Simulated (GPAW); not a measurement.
The Mg K edge of atom 2 in Mg2Ge (Fm-3m), with 4 Ge at 2.76 Å and 6 Mg at 3.19 Å (10-fold, site symmetry -43m), was computed in 3 ways: excited-electron core hole (neutral cell), half core hole and no core hole. Program and functional: GPAW, revPBE, Gaussian full width 0.9 eV up to 4 eV, rising linearly to 3.5 eV at 25 eV; cells of 3 and 18 atoms (the run without a hole in the smaller).

Each run is counted from its own lowest empty level or Fermi level and scaled to a mean of 1 over its first 20 eV.

```csv
E (eV),run 1,run 2,run 3
-2.00,0.00,0.00,0.00
-1.25,0.00,0.00,0.00
-0.50,0.02,0.01,0.05
0.25,0.23,0.09,0.53
1.00,0.52,0.24,1.10
1.75,1.08,0.58,1.76
2.50,1.43,0.88,1.38
3.25,1.02,1.22,0.98
4.00,0.93,0.71,1.01
4.75,0.95,0.72,1.07
5.50,0.93,1.02,0.94
6.25,0.89,0.85,1.09
7.00,1.01,0.66,0.94
7.75,0.86,0.82,0.89
8.50,0.87,0.81,1.35
9.25,1.36,1.15,1.65
10.00,1.56,1.28,1.36
10.75,1.43,1.09,1.20
11.50,1.35,1.37,1.13
12.25,1.28,1.78,1.04
13.00,1.18,1.65,0.92
13.75,1.06,1.20,0.83
14.50,0.99,1.02,0.79
15.25,0.94,1.16,0.76
16.00,0.89,1.29,0.72
16.75,0.84,1.24,0.70
17.50,0.82,1.07,0.70
18.25,0.82,0.95,0.69
19.00,0.79,0.94,0.64
19.75,0.73,0.96,0.58
20.50,0.65,0.93,0.54
21.25,0.60,0.85,0.54
22.00,0.61,0.78,0.59
22.75,0.67,0.77,0.67
23.50,0.75,0.83,0.72
24.25,0.80,0.93,0.71
25.00,0.78,0.98,0.65
25.75,0.71,0.96,0.58
26.50,0.63,0.88,0.53
27.25,0.59,0.79,0.53
28.00,0.58,0.74,0.56
28.75,0.62,0.74,0.61
29.50,0.67,0.79,0.66
```

The database entry behind the starting cell differs from later determinations by our own check (0.1 to 0.3 % short, probably kX units), so it need not match the best structure at ambient conditions.

Which run is which?

Run 1: half core hole (area from −2 to 6 eV 5.4, main maxima 2.4 eV (1.43), 5.1 eV (1.00), 6.9 eV (1.02) and 9.9 eV (1.56)). Run 2: no core hole (area from −2 to 6 eV 4.2, main maxima 3.2 eV (1.23), 9.8 eV (1.31), 12.5 eV (1.80) and 16.2 eV (1.30)). Run 3: excited-electron core hole (neutral cell) (area from −2 to 6 eV 6.8, main maxima 1.8 eV (1.77), 4.6 eV (1.09), 6.2 eV (1.09) and 9.2 eV (1.66)). With each curve scaled to its own mean, the area from −2 to 6 eV with the hole is 6.8 against 4.2, and the centre of weight from −1 to 20 eV moves by -2.1 eV: the hole pulls the absorber's empty states down.

Wall times in the study that this comes from, which may hold more runs than are used here (GPAW, revPBE, Mg2Ge, cutoff 430 eV), all on 4 MPI ranks of Arm Neoverse V2, shared host:

| run | atoms | k-mesh | spectrum's k-mesh | empty bands | core hole | wall time |
| --- | --- | --- | --- | --- | --- | --- |
| SCF | 3 | 7×7×7 | – | – | – | 4.7 s |
| core-level spectrum | 3 | 9×9×9 | 6×6×6 | 42 | – | 11 s |
| core-level spectrum | 18 | 3×3×3 | 3×3×3 | 234 | XCH | 4.8 min |
| core-level spectrum | 18 | 3×3×3 | 3×3×3 | 234 | HCH | 5 min |

[Banner, clock and machine lines of the logs are left out without a mark of their own.]

[Logs are printed without paths, hosts, clocks, repeated set-up lines and the standing remarks that a program may print on its own settings, such as how far it seeks lower states.]

[Hosts, paths, dates, database ids (printed as entryN), source tags and the programs' standing remarks are cut or masked in the printed files.]

[Lists of maxima count a maximum above −3 eV only where it reaches 4 % of the highest in the window and stands out from its surroundings by 2 % of it (1.5 % where it reaches 55 %); shoulders and weaker maxima are passed over, and of the rest the first, up to two pre-edge ones and the few strongest are named.]
